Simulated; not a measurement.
**Monolayer MnSb2S4: surface electronic structure**

How far below the vacuum do the levels of monolayer MnSb2S4 lie, and where along the normal do they sit? Spin–orbit coupling is left out of the bands unless a step names it.

Main program and level: unnamed code; DFT, LDA, plane-wave PAW, default files, scalar-relativistic, in the first sound run; inputs show where later runs differ.

### Step 1. The starting structure

The structure is monoclinic, space group C2/m (No. 12). Conventional cell: a = 12.678 Å, b = 3.829 Å, c = 15.503 Å, α = 90.00°, β = 113.70°, γ = 90.00°. Nearest to Sb lie 5 S at 2.51 to 3.04 Å. Nearest to Sb lie 5 S at 2.50 to 3.03 Å. Mn has 6 S at 2.50 to 2.63 Å nearest. Mn has 6 S at 2.56 to 2.61 Å nearest. S has 1 Mn at 2.56 Å and 2 Sb at 2.61 Å nearest. S has 3 Sb at 2.50 to 3.03 Å and 2 Mn at 2.63 Å nearest. Farther neighbours and most contacts between anions are not listed.

### Step 2. The crystal that the slab is cut from

The crystal itself, as given and without relaxation, is the reference for what the surface changes.

input.yaml

```yaml
crystal:
  lattice:
    - [6.338908, -1.914719, 0.0]
    - [6.338908, 1.914719, 0.0]
    - [-6.232514, 0.0, 14.194796]
  atoms:
    - { symbol: Sb, position: [0.768442, 0.768442, 0.62419] }
    - { symbol: Sb, position: [0.231558, 0.231558, 0.37581] }
    - { symbol: Sb, position: [0.64597, 0.64597, 0.873365] }
    - { symbol: Sb, position: [0.35403, 0.35403, 0.126635] }
    - { symbol: Mn, position: [0.0, 0.0, 0.0], spin: 4.0 }
    - { symbol: Mn, position: [0.0, 0.0, 0.5], spin: 4.0 }
    - { symbol: S, position: [0.841803, 0.841803, 0.333309] }
    - { symbol: S, position: [0.158197, 0.158197, 0.666691] }
    - { symbol: S, position: [0.654734, 0.654734, 0.037344] }
    - { symbol: S, position: [0.345266, 0.345266, 0.962656] }
    - { symbol: S, position: [0.994192, 0.994192, 0.836707] }
    - { symbol: S, position: [0.005808, 0.005808, 0.163293] }
    - { symbol: S, position: [0.613453, 0.613453, 0.460549] }
    - { symbol: S, position: [0.386547, 0.386547, 0.539451] }
magnetization:
  spin_polarized: true
kpoints:
  mp_grid: { grid: [12, 12, 4] }
scf:
  occupations: { method: fermi_dirac, width: 0.05 }
  n_extra_bands: 18
hamiltonian:
  xc: lda
  pseudopotentials: { kind: paw }
output:
  forces: true
  stress: true
  efg: { contact_densities: true }
  dos:
    projected: true
    de: 0.05
    e_range: [-30, 12]
    nscf_kmesh: { grid: [16, 16, 4] }
```

Run with:

```sh
> dft run input.yaml --threads 4 --pin off --max-ram 8192MiB --backend cpu --events-out ev --progress --plain --runs-dir out
```

Numbers of over 12 decimals in the logs are rounded to 6 here.

Output:

```text
Warning: the band count 87 (scf.n_extra_bands) hosts the net moment |M| = 8.0000 μB (N_el = 138) but caps the reachable moment at 2·n_bands − N_el = 36.0000 μB, below the 88 bands that the automatic rule leaves for it — a moment growing past the seed, or the majority channel's smearing tail, pins there with fewer empty majority states than that count leaves; raise or omit scf.n_extra_bands unless the cap is intended
scf.n_extra_bands = 18 over 69 filled bands (N_el = 138.0): the run solves 87 bands
Sb: output.efg is read without spin–orbit coupling, which moves field gradients at and beside such atoms by some per cent and up to a factor of two; PAW files take it under magnetization.noncollinear and magnetization.spin_orbit
Engine: dft, x86_64-unknown-linux-gnu
Pseudopotentials: kind: paw
Pseudopotential: Sb, paw, valence charge 15, recommended cutoff 420 eV (normal), Sb.paw
Pseudopotential: Mn, paw, valence charge 15, recommended cutoff 420 eV (normal), Mn.paw
Pseudopotential: S, paw, valence charge 6, recommended cutoff 420 eV (normal), S.paw
Functional definition: SPW92
  exchange = slater_x
  correlation = pw_c
Crystal: 14 atoms, lattice volume = 344.571 Å³
Basis set: ecut = 420 eV, 6715 PW (Γ)
Bands: 87, of which v1, the nominal top of the filled ones, is band 69 counted from 1 (68 counted from 0)
Symmetry: 4 space group operations
Space group: C2/m (ITA 12), of the structure as read, at distance tolerance 7.0e-5 Å
Magnetic group: BNS 12.58 (UNI 65), of the structure as read, at distance tolerance 7.0e-5 Å
k-points: 164 of 576
Non-local potential: Sb, projectors of the file, l = 0: 2, l = 1: 2, l = 2: 2, l = 3: 2
Non-local potential: Mn, projectors of the file, l = 0: 3, l = 1: 2, l = 2: 3, l = 3: 1
Non-local potential: S, projectors of the file, l = 0: 2, l = 1: 2, l = 2: 2
PAW form: soft (Blöchl's): semilocal exchange-correlation on the pseudo side does not see the compensation charge
PAW frozen core: Sb, regenerated for the run's functional, and the local potential with it (the file was generated under x = pbe(κ = 0.804, μ = 0.219515), c = pbe(β = 0.066725))
PAW frozen core: Mn, regenerated for the run's functional, and the local potential with it (the file was generated under x = pbe(κ = 0.804, μ = 0.219515), c = pbe(β = 0.066725))
PAW frozen core: S, regenerated for the run's functional, and the local potential with it (the file was generated under x = pbe(κ = 0.804, μ = 0.219515), c = pbe(β = 0.066725))
PAW one-centre angular grid: Sb, 590 points (default); XC on 64 Gauss nodes
PAW one-centre angular grid: Mn, 590 points (default); XC on 64 Gauss nodes
PAW one-centre angular grid: S, 110 points (default); XC on 64 Gauss nodes
Initial density: superposition of atomic densities (chi_scale 0.1, normalization cell, long waves kept (reshape's long-wave potential 0.19 eV rms))
Starting moments: Σ|m| = 8 μB on 2 of 14 sites
[...]
SCF iter   3: F=—  HF=-39986.911949 eV  |F-HF|=—  |Δ(HF+E_count)|=    3.16e0  Δρ=1.14e-2 (↑1.14e-2 ↓9.28e-3)  dr2=7.14e0  dr2_m=4.27e-2  M=9.918 μB ∫|m|=9.920 μB  β_m=0.50  ethr=3.10e-3  ⟨swp⟩=3.1  Hψ=46076  notcnv=0  defer=2637
SCF iter   4: F=—  HF=-39985.242166 eV  |F-HF|=—  |Δ(HF+E_count)|=    1.67e0  Δρ=5.90e-3 (↑5.90e-3 ↓3.83e-3)  dr2=5.95e-1  dr2_m=6.87e-3  M=9.993 μB ∫|m|=10.000 μB  β_m=0.75  ethr=3.10e-3  ⟨swp⟩=3.3  Hψ=44847  notcnv=0  defer=2305
SCF iter   5: F=—  HF=-39985.393692 eV  |F-HF|=—  |Δ(HF+E_count)|=   1.52e-1  Δρ=3.95e-3 (↑1.36e-3 ↓3.95e-3)  dr2=1.13e-1  dr2_m=1.48e-2  M=9.999 μB ∫|m|=10.009 μB  β_m=0.88  ethr=4.31e-4  ⟨swp⟩=2.8  Hψ=42827  notcnv=0  defer=1985
SCF iter   6: F=—  HF=-39985.394745 eV  |F-HF|=—  |Δ(HF+E_count)|=   1.05e-3  Δρ=1.26e-3 (↑1.20e-3 ↓1.26e-3)  dr2=2.61e-2  dr2_m=2.01e-3  M=9.999 μB ∫|m|=10.010 μB  β_m=0.94  ethr=8.17e-5  ⟨swp⟩=2.6  Hψ=53738  notcnv=0  defer=1985
SCF iter   7: F=—  HF=-39985.393562 eV  |F-HF|=—  |Δ(HF+E_count)|=   1.18e-3  Δρ=1.57e-3 (↑1.57e-3 ↓6.17e-4)  dr2=1.56e-2  dr2_m=9.63e-4  M=9.999 μB ∫|m|=10.009 μB  β_m=0.77  ethr=1.89e-5  ⟨swp⟩=2.7  Hψ=57533  notcnv=0  defer=1691
SCF iter   8: F=—  HF=-39985.389979 eV  |F-HF|=—  |Δ(HF+E_count)|=   3.58e-3  Δρ=4.73e-4 (↑3.77e-4 ↓4.73e-4)  dr2=4.78e-3  dr2_m=1.38e-4  M=9.999 μB ∫|m|=10.009 μB  β_m=0.82  ethr=1.13e-5  ⟨swp⟩=2.3  Hψ=56835  notcnv=0  defer=1589
SCF iter   9: F=—  HF=-39985.389526 eV  |F-HF|=—  |Δ(HF+E_count)|=   4.54e-4  Δρ=2.54e-4 (↑1.56e-4 ↓2.54e-4)  dr2=8.59e-4  dr2_m=1.09e-4  M=9.999 μB ∫|m|=10.009 μB  β_m=0.91  ethr=3.46e-6  ⟨swp⟩=2.0  Hψ=34259  notcnv=0  defer=1589
[...]
SCF iter  24: F=—  HF=-39985.401681 eV  |F-HF|=—  |Δ(HF+E_count)|=   1.12e-5  Δρ=4.55e-5 (↑1.93e-5 ↓4.55e-5)  dr2=4.98e-5  dr2_m=6.63e-7  M=-0.000 μB ∫|m|=9.809 μB  β_m=0.96  ethr=6.06e-8  ⟨swp⟩=1.5  Hψ=31976  notcnv=0  defer=1034
SCF iter  25: F=—  HF=-39985.401675 eV  |F-HF|=—  |Δ(HF+E_count)|=   5.67e-6  Δρ=1.63e-5 (↑1.02e-5 ↓1.63e-5)  dr2=8.73e-6  dr2_m=3.18e-7  M=-0.000 μB ∫|m|=9.809 μB  β_m=0.98  ethr=3.61e-8  ⟨swp⟩=1.6  Hψ=30646  notcnv=0  defer=1036
SCF iter  26: F=—  HF=-39985.401674 eV  |F-HF|=—  |Δ(HF+E_count)|=   1.74e-6  Δρ=6.37e-6 (↑4.54e-6 ↓6.37e-6)  dr2=1.08e-6  dr2_m=7.06e-9  M=-0.000 μB ∫|m|=9.809 μB  β_m=0.99  ethr=6.33e-9  ⟨swp⟩=2.0  Hψ=31583  notcnv=0  defer=1031
SCF iter  27: F=—  HF=-39985.401674 eV  |F-HF|=—  |Δ(HF+E_count)|=   8.17e-8  Δρ=5.40e-6 (↑2.92e-6 ↓5.40e-6)  dr2=3.89e-7  dr2_m=8.08e-9  M=-0.000 μB ∫|m|=9.809 μB  β_m=0.96  ethr=7.81e-10  ⟨swp⟩=2.0  Hψ=49868  notcnv=0  defer=1030
SCF iter  28: F=-39985.401674 eV  HF=-39985.401674 eV  |F-HF|=2.12e-8  |Δ(HF+E_count)|=   6.91e-8  Δρ=8.20e-7 (↑7.96e-7 ↓8.20e-7)  dr2=3.95e-8  dr2_m=2.37e-10  M=-0.000 μB ∫|m|=9.809 μB  ethr=7.25e-11  ⟨swp⟩=11.6  Hψ=143413  notcnv=0
SCF 1 converged in 28 iterations: F = -39985.401674 eV  dr2 = 3.95e-8
[...]
WARN: the starting moments were not kept: 1 of 2 ended reversed and 1 kept their direction, counting a site from 0.1 μB. The largest reversed, site 5 (counted from 0, in the order of the report's site_moments_mub), started with +4.0 μB and closes at -4.1e0 μB in its sphere. The net magnetisation is 2.5e-4 μB in size, at most 0.1 of the 8 μB that the starting moments add up to as vectors. The SCF closed on another mag [...]
NSCF: frozen V_eff on 282 k-points
```

Elapsed: 5.7 min, on 4 threads of Intel Xeon 6975P-C (Granite Rapids), shared host; peak memory 6.6 GiB.

In the SCF lines HF is the Harris–Foulkes energy and dr2 the Hartree energy of the density residual, in eV; the loop may stop once dr2 is under the threshold and the program's other checks hold. Hψ counts applications of the Hamiltonian.

The run was cut off at the time limit after its SCF cycle had converged; no result of it is taken.

### Step 3. Relaxation

System of this step: MnSb2S4. The cell holds 7 atoms: 4 S, 2 Sb and 1 Mn. Cell: a = 6.622 Å, b = 6.622 Å, c = 19.732 Å, α = 90.0°, β = 90.0°, γ = 33.6°. It derives from MnSb2S4. How the cell was made: sheets cut from a layered crystal; 1 sheet. Regions: L1, 1 atom (1 S); L2, 1 atom (1 Sb); L3, 1 atom (1 S); in, 2 atoms (1 Mn and 1 S); rest, 2 atoms (1 Sb and 1 S). Vacuum lies along c.

Levels and vacuum steps follow bond lengths, so the atoms are relaxed first. A dispersion term is on. Its parameters are those fitted for PBE, a rough choice beside LDA, which binds strongly by itself.

input.yaml

```yaml
crystal:
  lattice:
    - [6.621774949, 0.0, 0.0]
    - [5.514473999, 3.665853243, 0.0]
    - [0.0, 0.0, 19.7322894801]
  atoms:
    - { symbol: S, position: [0.830446464, 0.830446464, 0.619912327] }
    - { symbol: Sb, position: [0.46158529, 0.46158529, 0.589338428] }
    - { symbol: S, position: [0.121348648, 0.121348648, 0.528379824] }
    - { symbol: Mn, position: [0.75419607, 0.75419607, 0.5], spin: 4.0 }
    - { symbol: S, position: [0.387043491, 0.387043491, 0.471620176] }
    - { symbol: Sb, position: [0.04680685, 0.04680685, 0.410661572] }
    - { symbol: S, position: [0.677945676, 0.677945676, 0.380087673] }
magnetization:
  spin_polarized: true
kpoints:
  mp_grid: { grid: [8, 8, 1] }
scf:
  occupations: { method: fermi_dirac, width: 0.05 }
  n_extra_bands: 8
hamiltonian:
  xc: lda
  pseudopotentials: { kind: paw }
  dispersion: d3bj
output:
  forces: true
  write_potential: true
  volumetric_format: []
relax:
  f_tol: 0.03
  max_steps: 45
```

Output:

```text
[...]
Warning: the engine holds no damping parameters fitted to this dispersion correction and functional, so the run takes those fitted to pbe (hamiltonian.dispersion, under Limitations)
[...]
Crystal: 7 atoms, lattice volume = 478.991 Å³
Basis set: ecut = 420 eV, 9367 PW (Γ)
Bands: 43, of which v1, the nominal top of the filled ones, is band 35 counted from 1 (34 counted from 0)
Symmetry: 4 space group operations
[...]
k-points: 21 of 64
[...]
Starting moments: Σ|m| = 4 μB on 1 of 7 sites
[...]
SCF iter   1: F=—  HF=-19994.767497 eV  |F-HF|=—  |Δ(HF+E_count)|=         —  Δρ=1.91e-2 (↑1.91e-2 ↓1.35e-2)  dr2=5.89e0  dr2_m=6.13e-1  M=4.991 μB ∫|m|=4.991 μB  β_m=0.30  ethr=3.10e-3  ⟨swp⟩=11.4  Hψ=8782  notcnv=0
[...]
spin=Collinear: Resta preconditioning applied to the charge; magnetization (m = ρ↑ − ρ↓) channel mixes plain (no charge-response kernel on spin).
SCF iter   2: F=—  HF=-19993.997656 eV  |F-HF|=—  |Δ(HF+E_count)|=   7.70e-1  Δρ=1.00e-2 (↑1.00e-2 ↓8.77e-3)  dr2=1.20e0  dr2_m=2.27e-1  M=4.996 μB ∫|m|=4.997 μB  β_m=0.43  ethr=3.10e-3  ⟨swp⟩=3.0  Hψ=3190  notcnv=0  defer=53
[...]
SCF iter  11: F=-19994.026404 eV  HF=-19994.026404 eV  |F-HF|=1.38e-8  |Δ(HF+E_count)|=  9.31e-10  Δρ=8.39e-7 (↑8.39e-7 ↓8.35e-7)  dr2=1.73e-8  dr2_m=5.56e-11  M=5.000 μB ∫|m|=5.005 μB  ethr=2.52e-10  ⟨swp⟩=7.3  Hψ=12114  notcnv=0
SCF 1 converged in 11 iterations: F = -19994.026404 eV  dr2 = 1.73e-8
[...]
relax step   1: F+E_penalty+E_count = -19994.02640417 eV  Δ(F+E_penalty+E_count) = +0.000e0 eV  max|allowed force component| = 7.183e-1 eV/Å  Δτ_max = 0.0000 Å  (11 SCF iters, dr2 threshold 2.25e-5 eV, accepted)
[...]
Starting moments: Σ|m| = 4 μB on 1 of 7 sites; this step starts from the density that it was given
[...]
iter 1 solved again at ethr=1.57e-4 eV; its pass at ethr=3.10e-3 eV (dr2=1.08e-1 eV) is discarded
[...]
SCF iter   7: F=-19994.148597 eV  HF=-19994.148599 eV  |F-HF|=1.68e-6  |Δ(HF+E_count)|=   4.88e-6  Δρ=1.31e-5 (↑1.31e-5 ↓6.69e-6)  dr2=2.03e-6  dr2_m=8.84e-8  M=4.994 μB ∫|m|=5.001 μB  ethr=3.15e-8  ⟨swp⟩=9.9  Hψ=14698  notcnv=0
WARN: dispersion: an atom stands within reach of a switch of its C6 between two reference coordination numbers of its element: through that C6 alone, e_disp changes by 0.025 eV or more while the distances to its neighbours run over a stretch of 0.05 Å that contains this geometry (sites counted from 0 in the run's list of atoms or, in a supercell that it derives, in that cell's: here a list of 7) — site 3 (Mn): coordination number 5.373 (about 5.00 to 5.75 with every neighbour 0.05 Å farther or nearer), switch near 5.763 between the references 1.641 (weight 1.00) and 9.885 (weight 0.00), e_disp changing by some 0.05 eV. [rest of the remark cut]
SCF 2 converged in 7 iterations: F = -19994.148597 eV  dr2 = 2.03e-6
relax step   2: F+E_penalty+E_count = -19994.14859737 eV  Δ(F+E_penalty+E_count) = -1.222e-1 eV  max|allowed force component| = 4.950e-1 eV/Å  Δτ_max = 0.1930 Å  (7 SCF iters, dr2 threshold 3.23e-5 eV, accepted)
SCF iter   1: F=—  HF=-19994.201612 eV  |F-HF|=—  |Δ(HF+E_count)|=         —  Δρ=8.97e-4 (↑8.93e-4 ↓8.97e-4)  dr2=1.88e-2  dr2_m=1.58e-4  M=4.993 μB ∫|m|=5.001 μB  β_m=0.65  ethr=2.09e-4  ⟨swp⟩=5.5  Hψ=5150  notcnv=0  defer=39
[...]
SCF iter   6: F=-19994.196419 eV  HF=-19994.196420 eV  |F-HF|=1.20e-6  |Δ(HF+E_count)|=   9.45e-7  Δρ=1.29e-5 (↑4.24e-6 ↓1.29e-5)  dr2=1.63e-6  dr2_m=1.70e-7  M=4.993 μB ∫|m|=5.002 μB  ethr=4.40e-9  ⟨swp⟩=9.3  Hψ=13920  notcnv=0
[...]
SCF 3 converged in 6 iterations: F = -19994.196419 eV  dr2 = 1.63e-6
relax step   3: F+E_penalty+E_count = -19994.19641858 eV  Δ(F+E_penalty+E_count) = -4.782e-2 eV  max|allowed force component| = 1.453e-1 eV/Å  Δτ_max = 0.0745 Å  (6 SCF iters, dr2 threshold 1.53e-5 eV, accepted)
[...]
relax step   4: F+E_penalty+E_count = -19994.20749136 eV  Δ(F+E_penalty+E_count) = -1.107e-2 eV  max|allowed force component| = 8.755e-2 eV/Å  Δτ_max = 0.0295 Å  (6 SCF iters, dr2 threshold 1.82e-6 eV, accepted)
SCF iter   1: F=—  HF=-19994.210966 eV  |F-HF|=—  |Δ(HF+E_count)|=         —  Δρ=5.24e-4 (↑5.24e-4 ↓4.77e-4)  dr2=3.38e-3  dr2_m=3.24e-4  M=4.990 μB ∫|m|=5.003 μB  β_m=0.65  ethr=6.10e-5  ⟨swp⟩=3.5  Hψ=4633  notcnv=0  defer=39
[...]
SCF iter   7: F=-19994.209844 eV  HF=-19994.209844 eV  |F-HF|=1.39e-8  |Δ(HF+E_count)|=   2.44e-8  Δρ=1.22e-6 (↑1.22e-6 ↓6.99e-7)  dr2=1.81e-8  dr2_m=5.88e-10  M=4.990 μB ∫|m|=5.003 μB  ethr=1.45e-10  ⟨swp⟩=7.6  Hψ=12303  notcnv=0
SCF 5 converged in 7 iterations: F = -19994.209844 eV  dr2 = 1.81e-8
relax step   5: F+E_penalty+E_count = -19994.20984420 eV  Δ(F+E_penalty+E_count) = -2.353e-3 eV  max|allowed force component| = 2.463e-2 eV/Å  Δτ_max = 0.0283 Å  (7 SCF iters, accepted)
NSCF: frozen V_eff on 21 k-points
the band table was solved once a step of the walk had ended and its energy, with any forces and stress, was formed, with the checks that follow a solve (9294 applications of the Hamiltonian). They found nothing against the state; the energy, forces and stress were not computed again (output.eigenvalues in the input reference)
WARN: The output density's exchange-correlation potential varies sharply where the density is thin. Do not read a vacuum level from v_tot or v_xc, or from such a field of the output density. On a cell that repeats whose density bears no net charge and no dipole along the vacuum's axis use v_es (v_loc + v_h of the components); under efield.dipole_correction with no amplitude use v_es + v_field, which holds any externa [...]
SCF converged after 7 iterations
Magnetization: 4.9904 μB (36.9952 up, 32.0048 down)
Absolute magnetization: 5.0040 μB (∫|ρ↑−ρ↓|, with the PAW one-centre terms)
[...]
Per-site moments (μB) at R_I (Å): [(0.044176, 0.980527), (0.036543, 1.006619), (0.068834, 1.006619), (3.939108, 0.980527), (0.068834, 1.006619), (0.036543, 1.006619), (0.044176, 0.980527)]
Free energy (F): -19994.209844 eV
[...]
Internal energy: -19994.207676 eV  (E = F + TS)
E sigma→0 (E₀):  -19994.208760 eV
Entropy (-TS):   -0.002168 eV (-0.310 meV/atom)
Fermi energy:    -0.045081 eV
[...]
--- Forces (eV/Å), atoms counted from 1 ---
  atom   1  S     -0.01056738    -0.00319196     0.02462556
  atom   2  Sb     0.01148142     0.00346806    -0.00910942
  atom   3  S      0.01719974     0.00519532    -0.01058452
  atom   4  Mn     0.00000000     0.00000000    -0.00000000
  atom   5  S     -0.01719974    -0.00519532     0.01058452
  atom   6  Sb    -0.01148142    -0.00346806     0.00910942
  atom   7  S      0.01056738     0.00319196    -0.02462556
  max |Σ_I F_I| component: 3.47e-18 eV/Å
--- Band table (eV; the first three rows and the last of 42) ---
  k-point 0 ↑: bands = [... 31 lower, -2.5718, -2.4940, -1.8802, -1.5015, -1.3045, -1.0654, 0.3650, 0.9384, ... 4 higher]
  k-point 1 ↑: bands = [... 31 lower, -2.4873, -2.4111, -1.8929, -1.4836, -1.0714, -0.6477, 0.8223, 1.2905, ... 4 higher]
  k-point 2 ↑: bands = [... 31 lower, -2.5623, -2.3274, -2.0557, -1.6686, -0.9019, -0.3135, 0.8931, 1.5968, ... 4 higher]
  k-point 20 ↓: bands = [... 31 lower, -1.5646, 0.0539, 0.2092, 0.6758, 0.8157, 1.2106, 1.2199, 1.5499, ... 4 higher]
--- Relaxed structure (5 steps of the walk, 5 accepted, 0 SCFs on fresh bases) ---
  F+E_penalty+E_count = -19994.20984420 eV   max|allowed force component| = 2.463e-2 eV/Å
  atoms:
    - { symbol: S, position: [0.829213, 0.829213, 0.610402] }
    - { symbol: Sb, position: [0.458852, 0.458852, 0.584552] }
    - { symbol: S, position: [0.120583, 0.120583, 0.530387] }
    - { symbol: Mn, position: [0.754196, 0.754196, 0.5] }
    - { symbol: S, position: [0.387809, 0.387809, 0.469613] }
    - { symbol: Sb, position: [0.049541, 0.049541, 0.415448] }
    - { symbol: S, position: [0.679179, 0.679179, 0.389598] }
```

It took 60 s on 4 threads; peak memory 1.5 GiB.

The steps of the relaxation:

| step | energy less that of the first step (eV) | largest force component (eV/Å) |
| --- | --- | --- |
| 1 | 0.0000 | 0.7183 |
| 2 | -0.1222 | 0.4950 |
| 3 | -0.1700 | 0.1453 |
| 4 | -0.1811 | 0.0876 |
| 5 | -0.1834 | 0.0246 |

The run keeps the 4 symmetry operations that it works with, so distortions that break them were not tested.

The atoms that moved most (Å):

| atom | dx | dy | dz | length |
| --- | --- | --- | --- | --- |
| S1 | -0.015 | -0.005 | -0.188 | 0.188 |
| S7 | 0.015 | 0.005 | 0.188 | 0.188 |
| Sb2 | -0.033 | -0.010 | -0.094 | 0.101 |
| Sb6 | 0.033 | 0.010 | 0.094 | 0.101 |
| S5 | 0.009 | 0.003 | -0.040 | 0.041 |
| S3 | -0.009 | -0.003 | 0.040 | 0.041 |

Final coordinates:

```cif
data_structure
_symmetry_space_group_name_H-M 'P 1'
_symmetry_Int_Tables_number 1
_cell_length_a 6.6218
_cell_length_b 6.6218
_cell_length_c 19.7323
_cell_angle_alpha 90.000
_cell_angle_beta 90.000
_cell_angle_gamma 33.615
_cell_volume 478.99
loop_
_atom_site_label
_atom_site_type_symbol
_atom_site_fract_x
_atom_site_fract_y
_atom_site_fract_z
_atom_site_occupancy
S1 S 0.82921 0.82921 0.61040 1
Sb2 Sb 0.45885 0.45885 0.58455 1
S3 S 0.12058 0.12058 0.53039 1
Mn4 Mn 0.75420 0.75420 0.50000 1
S5 S 0.38781 0.38781 0.46961 1
Sb6 Sb 0.04954 0.04954 0.41545 1
S7 S 0.67918 0.67918 0.38960 1
```

Numbers from this step:

```
free energy               : -19994.2098 eV
energy at zero smearing   : -19994.2088 eV
smearing term TS          : 0.002168 eV
Fermi energy              : -0.04508 eV
gap by band count         : 0.2622 eV
magnetization             : 4.990 μB
absolute magnetization    : 5.004 μB
site moments              : 0.04418, 0.03654, 0.06883, 3.939, 0.06883, 0.03654, 0.04418 μB
symmetry operations       : 4
work function, upper face : 4.291 eV
work function, lower face : 4.291 eV
```

The relaxation ends 26 meV an atom lower, with a largest force component of 0.025 eV/Å.

(Continued in part 2 of 4.)

[Logs are printed without paths, hosts, clocks, repeated set-up lines and the standing remarks that a program may print on its own settings, such as how far it seeks lower states.]

[Hosts, paths, dates, database ids (printed as entryN), source tags and the programs' standing remarks are cut or masked in the printed files.]

[Maps of the electrostatic potential energy from the program leave out the sawtooth potential of an applied field or a dipole correction, so their vacuum need not be flat; work functions include it.]
